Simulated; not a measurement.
**Phonons of HfS2 (P-3m1) against volume**

Wanted: Grüneisen parameters and pressure coefficients of the modes of HfS2 (P-3m1).

Calculated with an electronic-structure code; DFT PBE+D3(BJ), scalar-relativistic, plane waves, PAW; PAW set soft_1.

**What experiment says.**

“Stress-Tuned Optical Transitions in Layered 1T-MX2 (M=Hf, Zr, Sn; X=S, Se) Crystals” (2022, pmc:9565717) quotes from earlier work for HfS2, 1T layered (bulk crystal): lattice constant a (a, quoted experimental value) 3.63 Å [Literature value; measurement temperature not stated.]; lattice constant c (c, quoted experimental value) 5.86 Å [Literature value; measurement temperature not stated.].

This is a report of a sequence of runs, with most program output left out.

### Step 1. The structure

The structure is trigonal, space group P-3m1 (No. 164). The conventional cell has a = 3.640 Å, b = 3.640 Å, c = 6.056 Å, α = 90.00°, β = 90.00°, γ = 120.00°. S has 3 Hf at 2.54 Å nearest. Nearest to Hf lie 6 S at 2.54 Å. Farther neighbours and most contacts between anions are not listed.

### Step 2. Bringing the structure to rest

Harmonic phonons are second derivatives at a point where the forces vanish, and they are wanted at zero stress, so atoms and cell are relaxed first.

Input file input.yaml:

```yaml
crystal:
  lattice:
    - [3.63966418, 0.0, 0.0]
    - [-1.81983209, 3.1520416411, 0.0]
    - [0.0, 0.0, 6.05556247]
  atoms:
    - { symbol: S, position: [0.66666667, 0.33333333, 0.76395205] }
    - { symbol: S, position: [0.33333333, 0.66666667, 0.23604795] }
    - { symbol: Hf, position: [0.0, 0.0, 0.0] }
kpoints:
  mp_grid: { grid: [9, 9, 6] }
hamiltonian:
  xc: pbe
  dispersion: d3bj
  pseudopotentials: { kind: paw, paw: { folder: soft_1 } }
scf:
  occupations: { method: gaussian, width: 0.02 }
output:
  forces: true
  stress: true
  eigenvalues: true
relax:
  adjacent_minimum: "off"
  f_tol: 0.005
  max_steps: 80
  cell: { stress_tol: 0.05 }
```

Command:

```bash
dft run input.yaml --threads 4 --pin off --max-ram 10240MiB --backend cpu --events-out ev --progress --plain --runs-dir out
```

Elapsed: 15 s, on 4 threads of Arm Neoverse V1, shared host; peak memory 0.43 GiB; 57 s of CPU time.

Relaxation path:

```tsv
step	energy less that of the first step (eV)	largest force component (eV/Å)	pressure (GPa)	volume (Å³)
1	0.0000	0.2308	-0.51	69.47
2	0.0080	0.4973	-0.52	63.67
3	-0.0209	0.0385	-0.48	67.25
4	-0.0287	0.0230	-0.04	65.15
5	-0.0290	0.0045	-0.08	65.08
6	-0.0290	0.0236	0.16	64.93
7	-0.0291	0.0005	-0.01	65.01
8*	-0.0283	0.0010	-0.02	65.01
```

Relaxation steps marked * repeat the geometry before them on a plane-wave basis chosen anew for their cell, so energy and pressure can jump there. Relaxation steps 2, 6 were tried and not accepted.

The run keeps the 12 symmetry operations that it works with, so distortions that break them were not tested.

```tsv
conventional cell, symmetrised	before	after	change
a (Å)	3.640	3.606	-0.9 %
b (Å)	3.640	3.606	-0.9 %
c (Å)	6.056	5.771	-4.7 %
volume (Å³/atom)	23.16	21.67	-6.4 %
```

The atoms that moved most (Å, as changes of fractional coordinates times the final cell):

```tsv
atom	dx	dy	dz	length
S1	0.000	0.000	-0.094	0.094
S2	0.000	0.000	0.094	0.094
```

The relaxed structure:

```cif
data_structure
_symmetry_space_group_name_H-M 'P 1'
_symmetry_Int_Tables_number 1
_cell_length_a 3.6065
_cell_length_b 3.6065
_cell_length_c 5.7712
_cell_angle_alpha 90.000
_cell_angle_beta 90.000
_cell_angle_gamma 120.000
_cell_volume 65.01
loop_
_atom_site_label
_atom_site_type_symbol
_atom_site_fract_x
_atom_site_fract_y
_atom_site_fract_z
_atom_site_occupancy
S1 S 0.66667 0.33333 0.74768 1
S2 S 0.33333 0.66667 0.25232 1
Hf3 Hf 0.00000 0.00000 0.00000 1
```

Numbers from this step:

```
pressure          : -0.01778 GPa
gap on the k-mesh : 0.8865 eV
volume per atom   : 21.67 Å³
```

In this step the volume went from 23.16 to 21.67 Å³/atom.

### Step 3. Tight relaxation

Phonons need small forces and stress, so the relaxation is finished with tight tolerances on 9×9×6 k points.

input.yaml, the sections that differ from step 2:

```yaml
crystal:
  lattice:
    - [3.6064567005, 0.0, 0.0]
    - [-1.8032283502, 3.1232831203, 0.0]
    - [0.0, 0.0, 5.7711750248]
  atoms:
    - { symbol: S, position: [0.6666666667, 0.3333333333, 0.7476813272] }
    - { symbol: S, position: [0.3333333333, 0.6666666667, 0.2523186728] }
    - { symbol: Hf, position: [0.0, 0.0, 0.0] }
scf:
  occupations: { method: fixed }
relax:
  adjacent_minimum: "off"
  f_tol: 0.001
  max_steps: 60
  cell: { stress_tol: 0.01 }
# kpoints, hamiltonian, output: as in step 2
```

Run time: 6.6 s. Hardware: 4 threads; peak memory 0.41 GiB.

Little changed from the start: no atom moved by 0.005 Å and no cell edge by 0.1 %.

Numbers from this step:

| Item | Value |
| --- | --- |
| pressure | 0.005561 GPa |
| gap on the k-mesh | 0.8824 eV |
| volume per atom | 21.65 Å³ |

The largest force component left is 0.69 meV/Å and the pressure is 0.006 GPa, within the tolerances set. The cell now holds 21.65 Å³/atom.

### Step 4. Zone-centre response at rest

The modes at rest are the reference of the series, and the response to a field gives the dielectric tensor and the Born charges.

input.yaml, the sections that differ from step 3:

```yaml
crystal:
  lattice:
    - [3.6060425997, 0.0, 0.0]
    - [-1.8030212998, 3.1229244985, 0.0]
    - [0.0, 0.0, 5.7679270065]
  atoms:
    - { symbol: S, position: [0.6666666667, 0.3333333333, 0.747524236] }
    - { symbol: S, position: [0.3333333333, 0.6666666667, 0.252475764] }
    - { symbol: Hf, position: [0.0, 0.0, 0.0] }
output:
  eigenvalues: true
phonons:
  method: dfpt
  dielectric: true
  rigid_motions: translations
  raman: true
# kpoints, hamiltonian, scf: as in step 3
# relax: removed
```

It took 12 min on 4 threads; peak memory 2.9 GiB.

This step gave:

- sum-rule residual before enforcement: 9.42e-5 eV/Å²
- miss of the charge sum rule: 0.001702 e
- estimated error of the dielectric tensor: 0.03925
- estimated error of the Born charges: 0.04407 e
- point group: -3m
- highest optical mode at the zone centre (no LO-TO term): 331.0 cm⁻¹
- lowest optical zone-centre mode: 150.4 cm⁻¹
- mean high-frequency dielectric constant: 9.040
- largest Born charge (third of the trace): 5.133 e
- mean static dielectric constant: 30.51
- top of the zone-centre spectrum with the field: 331.0 cm⁻¹

Without the LO-TO term. Patterns of degenerate modes are one choice out of their space. Modes at Γ, with each element's share of the kinetic energy:

```tsv
mode	frequency (cm⁻¹)	symmetry	S %	Hf %
1	0.0	acoustic	26	74
2	0.0	acoustic	26	74
3	0.0	acoustic	26	74
4	150.4	Eu	74	26
5	150.4	Eu	74	26
6	257.2	Eg	100	0
7	257.2	Eg	100	0
8	304.4	A2u	74	26
9	331.0	A1g	100	0
```

Displacements in mode 5 (150.4 cm⁻¹), the largest set to 1:
```
S1   0.00  1.00  0.00
S2   0.00  1.00  0.00
Hf3  0.00 -0.36  0.00
```

Displacements in mode 9 (331.0 cm⁻¹), the largest set to 1:
```
S1   0.00  0.00  1.00
S2   0.00  0.00 -1.00
Hf3  0.00  0.00  0.00
```

Optical modes at the zone centre, without and with the macroscopic field of the longitudinal modes; each column is sorted by frequency, so a row need not hold one and the same mode. Modes with and without the field, by row:

```tsv
rank among optical modes	no field (cm⁻¹)	q along (1, 0, 0) (cm⁻¹)	q along (0, 0, 1) (cm⁻¹)
1	150.4	150.4	150.4
2	150.4	257.2	150.4
3	257.2	257.2	257.2
4	257.2	300.5	257.2
5	304.4	304.4	322
6	331	331	331
```

Born charge (rows field, columns displacement) (e), principal values of the symmetric part by kind of site:

```tsv
atom	atoms with these values	low	middle	high	mean
S1	2	-3.35	-3.35	-1.00	-2.57
Hf3	1	1.99	6.70	6.70	5.13
```

In full for S1:

```
-3.35  0.00  0.00
 0.00 -3.35  0.00
 0.00  0.00 -1.00
```

High-frequency dielectric tensor:

```
10.66  0.00  0.00
 0.00 10.66  0.00
 0.00  0.00  5.79
```

Static dielectric tensor (ions relaxed, fixed cell):

```
42.53  0.00  0.00
 0.00 42.53  0.00
 0.00  0.00  6.48
```

Transverse modes. Lines of the infrared spectrum (strongest = 100):

```tsv
position (cm⁻¹)	label	relative intensity
150	Eu	100
257	Eg	0.0
304	A2u	4.4
331	A1g	0.0
```

Activity x (w_L - w)^4 (n + 1)/w, 532 nm, 300 K; the tensors are static ones, while 532 nm light lies above the computed direct gap, where resonance would change the heights; modes without the macroscopic field alone. Raman lines, with heights relative to the strongest:

```tsv
position (cm⁻¹)	label	relative intensity
150	Eu	0.0
257	Eg	15
304	A2u	0.0
331	A1g	100
```

Before it was imposed, the acoustic sum rule was missed by 9.4e-5 eV/Å² and the charge sum rule by 0.0017 e. Small misses are needed for a sound result but don't prove that mesh and cutoff are converged. The lowest optical mode is real, 150 cm⁻¹.

The log warns of the k mesh: “the force constants stand on the 9×9×6 k-mesh, whose period is 13.21 times the interband length at k = (0.0000, 0.4444, 0.0000), direct gap 2.512 eV, under 14: take them and everything formed from them as unconverged”. So the frequencies of this run count as unconverged too.

### Step 5. Relaxation of a member: 1.06 times the volume at rest

The cell is set to 1.06 times the volume at rest, and shape and atoms relax at that volume.

input.yaml, the sections that differ from step 4:

```yaml
crystal:
  lattice:
    - [3.6482026146, 0.0, 0.0]
    - [-1.8241013073, 3.1594361425, 0.0]
    - [0.0, 0.0, 5.9735076788]
  atoms:
    - { symbol: S, position: [0.6666666667, 0.3333333333, 0.7552559154] }
    - { symbol: S, position: [0.3333333333, 0.6666666667, 0.2447440846] }
    - { symbol: Hf, position: [0.0, 0.0, 0.0] }
scf:
  occupations: { method: gaussian, width: 0.02 }
output:
  forces: true
  stress: true
  eigenvalues: true
relax:
  adjacent_minimum: "off"
  f_tol: 0.001
  max_steps: 60
  cell: { stress_tol: 0.01, fix: [volume] }
# kpoints, hamiltonian: as in step 4
# phonons: removed
```

Run time: 8.9 s. Hardware: 4 threads; peak memory 0.43 GiB; 33 s of CPU time.

The steps of the relaxation:

```tsv
step	energy less that of the first step (eV)	largest force component (eV/Å)	pressure (GPa)	volume (Å³)
1	0.0000	0.2235	-2.74	68.85
2	0.0005	0.2777	-0.10	68.85
3	-0.0055	0.0226	-1.59	68.85
4	-0.0058	0.0005	-1.33	68.85
5*	-0.0058	0.0005	-1.32	68.85
```

Relaxation steps marked * repeat the geometry before them on a plane-wave basis chosen anew for their cell, so energy and pressure can jump there. Relaxation step 2 was tried and not accepted.

The run keeps the 12 symmetry operations that it works with, so distortions that break them were not tested.

```tsv
conventional cell, symmetrised	before	after	change
a (Å)	3.648	3.632	-0.4 %
b (Å)	3.648	3.632	-0.4 %
c (Å)	5.974	6.028	+0.9 %
volume (Å³/atom)	22.95	22.95	+0.0 %
```

The atoms that moved most (Å, as changes of fractional coordinates times the final cell):

```tsv
atom	dx	dy	dz	length
S1	0.000	0.000	0.024	0.024
S2	0.000	0.000	-0.024	0.024
```

The relaxed structure:

```cif
data_structure
_symmetry_space_group_name_H-M 'P 1'
_symmetry_Int_Tables_number 1
_cell_length_a 3.6318
_cell_length_b 3.6318
_cell_length_c 6.0275
_cell_angle_alpha 90.000
_cell_angle_beta 90.000
_cell_angle_gamma 120.000
_cell_volume 68.85
loop_
_atom_site_label
_atom_site_type_symbol
_atom_site_fract_x
_atom_site_fract_y
_atom_site_fract_z
_atom_site_occupancy
S1 S 0.66667 0.33333 0.75920 1
S2 S 0.33333 0.66667 0.24080 1
Hf3 Hf 0.00000 0.00000 0.00000 1
```

This step gave:

```
pressure          : -1.324 GPa
gap on the k-mesh : 1.137 eV
volume per atom   : 22.95 Å³
```

The largest force component left is 0.48 meV/Å, at a pressure of -1.32 GPa.

### Step 6. Zone-centre modes of the member: 1.06 times the volume at rest

The zone-centre modes follow for 1.06 times the volume at rest, with the response to a field.

input.yaml, the sections that differ from step 5:

```yaml
crystal:
  lattice:
    - [3.6318153403, 0.0, 0.0]
    - [-1.8159076701, 3.1452443465, 0.0]
    - [0.0, 0.0, 6.0275359517]
  atoms:
    - { symbol: S, position: [0.6666666667, 0.3333333333, 0.7591997244] }
    - { symbol: S, position: [0.3333333333, 0.6666666667, 0.2408002756] }
    - { symbol: Hf, position: [0.0, 0.0, 0.0] }
scf:
  occupations: { method: fixed }
output:
  eigenvalues: true
phonons:
  method: dfpt
  dielectric: true
  rigid_motions: translations
# kpoints, hamiltonian: as in step 5
# relax: removed
```

The job ended after 1.9 min (4 threads; peak memory 2 GiB).

This step gave:

```yaml
sum_rule_residual_before_enforcement: 7.31e-5 eV/Å²
miss_of_the_charge_sum_rule: 0.001696 e
estimated_error_of_the_dielectric_tensor: 0.03717
estimated_error_of_the_born_charges: 0.03271 e
highest_optical_mode_at_the_zone_centre_no_lo_to_term: 321.4 cm⁻¹
lowest_optical_zone_centre_mode: 144.7 cm⁻¹
mean_high_frequency_dielectric_constant: 8.243
largest_born_charge_third_of_the_trace: 5.063 e
mean_static_dielectric_constant: 30.11
top_of_the_zone_centre_spectrum_with_the_field: 321.4 cm⁻¹
```

Without the LO-TO term. Patterns of degenerate modes are one choice out of their space. Modes at Γ, with each element's share of the kinetic energy:

```tsv
mode	frequency (cm⁻¹)	symmetry	S %	Hf %
1	0.0	acoustic	26	74
2	0.0	acoustic	26	74
3	0.0	acoustic	26	74
4	144.7	Eu	74	26
5	144.7	Eu	74	26
6	253.0	Eg	100	0
7	253.0	Eg	100	0
8	300.6	A2u	74	26
9	321.4	A1g	100	0
```

Transverse modes. Lines of the infrared spectrum (strongest = 100):

```tsv
position (cm⁻¹)	label	relative intensity
145	Eu	100
253	Eg	0.0
301	A2u	3.5
321	A1g	0.0
```

Without the LO-TO term the lowest optical mode is real, 145 cm⁻¹, and the highest lies at 321.4 cm⁻¹.

The log warns of the k mesh: “the force constants stand on the 9×9×6 k-mesh, whose period is 13.40 times the interband length at k = (0.0000, 0.0000, 0.3333), direct gap 2.100 eV, under 14: take them and everything formed from them as unconverged”. So the frequencies of this run count as unconverged too.

### Step 7. A member of the series: 0.9 times the volume at rest

The cell is set to 0.9 times the volume at rest, and shape and atoms relax at that volume.

input.yaml, the sections that differ from step 6:

```yaml
crystal:
  lattice:
    - [3.5200624187, 0.0, 0.0]
    - [-1.7600312094, 3.0484634775, 0.0]
    - [0.0, 0.0, 5.4478261733]
  atoms:
    - { symbol: S, position: [0.6666666667, 0.3333333333, 0.7327419974] }
    - { symbol: S, position: [0.3333333333, 0.6666666667, 0.2672580026] }
    - { symbol: Hf, position: [0.0, 0.0, 0.0] }
scf:
  occupations: { method: gaussian, width: 0.02 }
output:
  forces: true
  stress: true
  eigenvalues: true
relax:
  adjacent_minimum: "off"
  f_tol: 0.001
  max_steps: 60
  cell: { stress_tol: 0.01, fix: [volume] }
# kpoints, hamiltonian: as in step 6
# phonons: removed
```

Elapsed: 8.4 s, on 4 threads; peak memory 0.41 GiB; 31 s of CPU time.

Step by step:

```tsv
step	energy less that of the first step (eV)	largest force component (eV/Å)	pressure (GPa)	volume (Å³)
1	0.0000	0.2772	6.74	58.46
2	0.0005	0.2895	4.09	58.46
3	-0.0054	0.0022	5.40	58.46
4	-0.0054	0.0007	5.41	58.46
5	-0.0054	0.0001	5.41	58.46
6*	-0.0054	0.0001	5.41	58.46
```

Relaxation steps marked * repeat the geometry before them on a plane-wave basis chosen anew for their cell, so energy and pressure can jump there. Relaxation step 2 was tried and not accepted.

Forces are held to the 12 operations that the run works with; a distortion that breaks them can't arise in this run.

```tsv
conventional cell, symmetrised	before	after	change
a (Å)	3.520	3.526	+0.2 %
b (Å)	3.520	3.526	+0.2 %
c (Å)	5.448	5.429	-0.3 %
volume (Å³/atom)	19.49	19.49	-0.0 %
```

The atoms that moved most (Å, as changes of fractional coordinates times the final cell):

```tsv
atom	dx	dy	dz	length
S2	0.000	0.000	0.019	0.019
S1	0.000	0.000	-0.019	0.019
```

Final coordinates:

```xyz
3
Lattice="3.5262 0.0000 0.0000 -1.7631 3.0538 0.0000 0.0000 0.0000 5.4289" Properties=species:S:1:pos:R:3 pbc="T T T"
S     1.7631    1.0179    3.9589
S     0.0000    2.0358    1.4700
Hf    0.0000    0.0000    0.0000
```

Numbers from this step:

| Item | Value |
| --- | --- |
| pressure | 5.411 GPa |
| gap on the k-mesh | 0.3238 eV |
| volume per atom | 19.49 Å³ |

The largest force component left is 0.081 meV/Å, at a pressure of 5.41 GPa.

[end of part 1 of 2]

[Logs are printed without paths, hosts, clocks, repeated set-up lines and the standing remarks that a program may print on its own settings, such as how far it seeks lower states.]

[Hosts, paths, dates, database ids (printed as entryN), source tags and the programs' standing remarks are cut or masked in the printed files.]
